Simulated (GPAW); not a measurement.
The N K edge of atom 5 in Ti3AlN (Pm-3m), with 6 Ti at 2.06 Å (octahedral, site symmetry m-3m), was computed in 3 ways: excited-electron core hole (neutral cell), half core hole and no core hole. Program and functional: GPAW, LDA, Gaussian full width 0.9 eV up to 4 eV, rising linearly to 3.5 eV at 25 eV; cells of 5 and 20 atoms (the run without a hole in the smaller).

Each run is counted from its own lowest empty level or Fermi level and scaled to a mean of 1 over its first 20 eV.

| E (eV) | run 1 | run 2 | run 3 |
| --- | --- | --- | --- |
| -2.0 | 0.00 | 0.00 | 0.00 |
| -1.5 | 0.00 | 0.00 | 0.00 |
| -1.0 | 0.00 | 0.01 | 0.01 |
| -0.5 | 0.11 | 0.14 | 0.21 |
| 0.0 | 0.59 | 0.72 | 0.88 |
| 0.5 | 0.91 | 0.99 | 1.05 |
| 1.0 | 0.67 | 0.71 | 0.79 |
| 1.5 | 0.41 | 0.56 | 0.87 |
| 2.0 | 0.74 | 1.26 | 1.97 |
| 2.5 | 1.81 | 2.36 | 2.72 |
| 3.0 | 2.07 | 2.28 | 2.30 |
| 3.5 | 1.85 | 1.91 | 1.75 |
| 4.0 | 1.47 | 1.51 | 1.25 |
| 4.5 | 1.53 | 1.47 | 1.23 |
| 5.0 | 1.65 | 1.46 | 1.30 |
| 5.5 | 1.46 | 1.29 | 1.12 |
| 6.0 | 1.29 | 1.11 | 1.03 |
| 6.5 | 1.18 | 1.10 | 1.11 |
| 7.0 | 1.13 | 1.16 | 1.17 |
| 7.5 | 1.29 | 1.26 | 1.16 |
| 8.0 | 1.45 | 1.27 | 1.06 |
| 8.5 | 1.33 | 1.04 | 0.79 |
| 9.0 | 0.94 | 0.69 | 0.52 |
| 9.5 | 0.62 | 0.47 | 0.41 |
| 10.0 | 0.47 | 0.41 | 0.41 |
| 10.5 | 0.42 | 0.42 | 0.47 |
| 11.0 | 0.43 | 0.48 | 0.59 |
| 11.5 | 0.52 | 0.61 | 0.80 |
| 12.0 | 0.70 | 0.83 | 1.04 |
| 12.5 | 0.92 | 1.07 | 1.22 |
| 13.0 | 1.14 | 1.24 | 1.26 |
| 13.5 | 1.28 | 1.26 | 1.15 |
| 14.0 | 1.28 | 1.14 | 0.96 |
| 14.5 | 1.15 | 0.95 | 0.76 |
| 15.0 | 0.95 | 0.76 | 0.61 |
| 15.5 | 0.74 | 0.60 | 0.53 |
| 16.0 | 0.58 | 0.51 | 0.52 |
| 16.5 | 0.50 | 0.49 | 0.56 |
| 17.0 | 0.50 | 0.55 | 0.66 |
| 17.5 | 0.57 | 0.65 | 0.77 |
| 18.0 | 0.70 | 0.77 | 0.85 |
| 18.5 | 0.82 | 0.85 | 0.86 |
| 19.0 | 0.88 | 0.86 | 0.80 |
| 19.5 | 0.87 | 0.80 | 0.71 |
| 20.0 | 0.79 | 0.69 | 0.60 |
| 20.5 | 0.68 | 0.59 | 0.51 |
| 21.0 | 0.58 | 0.50 | 0.45 |
| 21.5 | 0.49 | 0.44 | 0.41 |
| 22.0 | 0.43 | 0.40 | 0.39 |
| 22.5 | 0.40 | 0.39 | 0.40 |
| 23.0 | 0.39 | 0.40 | 0.44 |
| 23.5 | 0.41 | 0.43 | 0.49 |
| 24.0 | 0.44 | 0.47 | 0.54 |
| 24.5 | 0.47 | 0.51 | 0.58 |
| 25.0 | 0.50 | 0.54 | 0.61 |
| 25.5 | 0.52 | 0.56 | 0.63 |
| 26.0 | 0.53 | 0.58 | 0.64 |
| 26.5 | 0.54 | 0.59 | 0.65 |
| 27.0 | 0.55 | 0.60 | 0.66 |
| 27.5 | 0.56 | 0.61 | 0.67 |
| 28.0 | 0.58 | 0.62 | 0.68 |
| 28.5 | 0.58 | 0.63 | 0.69 |
| 29.0 | 0.59 | 0.64 | 0.70 |
| 29.5 | 0.60 | 0.65 | 0.72 |
| 30.0 | 0.62 | 0.67 | 0.75 |
| 30.5 | 0.65 | 0.70 | 0.79 |
| 31.0 | 0.69 | 0.74 | 0.84 |
| 31.5 | 0.73 | 0.79 | 0.89 |
| 32.0 | 0.78 | 0.84 | 0.93 |

Q: Which run is which?

Run 1: no core hole (area from −2 to 6 eV 8.0, main maxima 0.5 eV (0.91), 2.9 eV (2.09), 4.9 eV (1.66), 8.1 eV (1.46) and 13.8 eV (1.30)). Run 2: half core hole (area from −2 to 6 eV 8.6, main maxima 0.4 eV (1.01), 2.7 eV (2.45), 7.8 eV (1.29) and 13.3 eV (1.27)). Run 3: excited-electron core hole (neutral cell) (area from −2 to 6 eV 9.0, main maxima 0.3 eV (1.09), 2.5 eV (2.72), 4.9 eV (1.31), 7.2 eV (1.17) and 12.9 eV (1.26)). With each curve scaled to its own mean, the area from −2 to 6 eV with the hole is 9.0 against 8.0, and the centre of weight from −1 to 20 eV moves by -0.5 eV (first and strongest maxima below 20 eV: 0.5 eV (0.91), 2.9 eV (2.09), 4.9 eV (1.66) and 8.1 eV (1.46) without the hole, 0.3 eV (1.09), 2.5 eV (2.72), 4.9 eV (1.31) and 12.9 eV (1.26) with it); the shape changes all the same, by 31 % r.m.s.

Wall times in the study that this comes from, which may hold more runs than are used here (GPAW, LDA, Ti3AlN, cutoff 500 eV), all on 4 MPI ranks of Arm Neoverse V2, shared host:

| run | atoms | k-mesh | spectrum's k-mesh | empty bands | core hole | wall time |
| --- | --- | --- | --- | --- | --- | --- |
| SCF | 5 | 6×6×6 | – | – | – | 12 s |
| core-level spectrum | 5 | 8×8×8 | 8×8×8 | 60 | – | 42 s |
| core-level spectrum | 20 | 4×4×4 | 5×5×5 | 229 | XCH | 10 min |
| core-level spectrum | 20 | 4×4×4 | 5×5×5 | 229 | HCH | 11 min |

[Hosts, paths, dates, database ids (printed as entryN), source tags and the programs' standing remarks are cut or masked in the printed files.]

[Lists of maxima count a maximum above −3 eV only where it reaches 4 % of the highest in the window and stands out from its surroundings by 2 % of it (1.5 % where it reaches 55 %); shoulders and weaker maxima are passed over, and of the rest the first, up to two pre-edge ones and the few strongest are named.]
